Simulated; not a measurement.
# Reading EPR parameters

A crystal has the composition Li2MO2, where M is a 3d element. A calculation (PBE+U, spin-orbit coupling in second variation) gives:

| Quantity | Value |
| --- | --- |
| S | 5/2 |
| g | 2.0024 (mean; the three values lie within 0.0002) |
| D, with anisotropic exchange | -90 MHz |
| moment in its sphere | 4.30 μB |

**Question.** Which ion is it, and why?

The crystal is Li2MnO2, space group P-3m1. The spin sits on Mn, with 6 O at 2.27 Å round it. With the usual charges of the other elements M must be +2. The high-spin ion of that charge with S = 5/2 in this row is Mn²⁺ high-spin d⁵. Low-spin ions are left aside. The shift from the free-electron value is small, as for a half-filled shell without orbital momentum.

Cost of the run (SCF, magnetic anisotropy and fields at the nuclei, PBE+U, spin-polarised, Li2MnO2, 5 atoms, k-mesh 6×6×4, cutoff 420 eV): 43 s of wall time on 2 threads of Arm Neoverse V1, shared host.

[Hosts, paths, dates, database ids (printed as entryN), source tags and the programs' standing remarks are cut or masked in the printed files.]
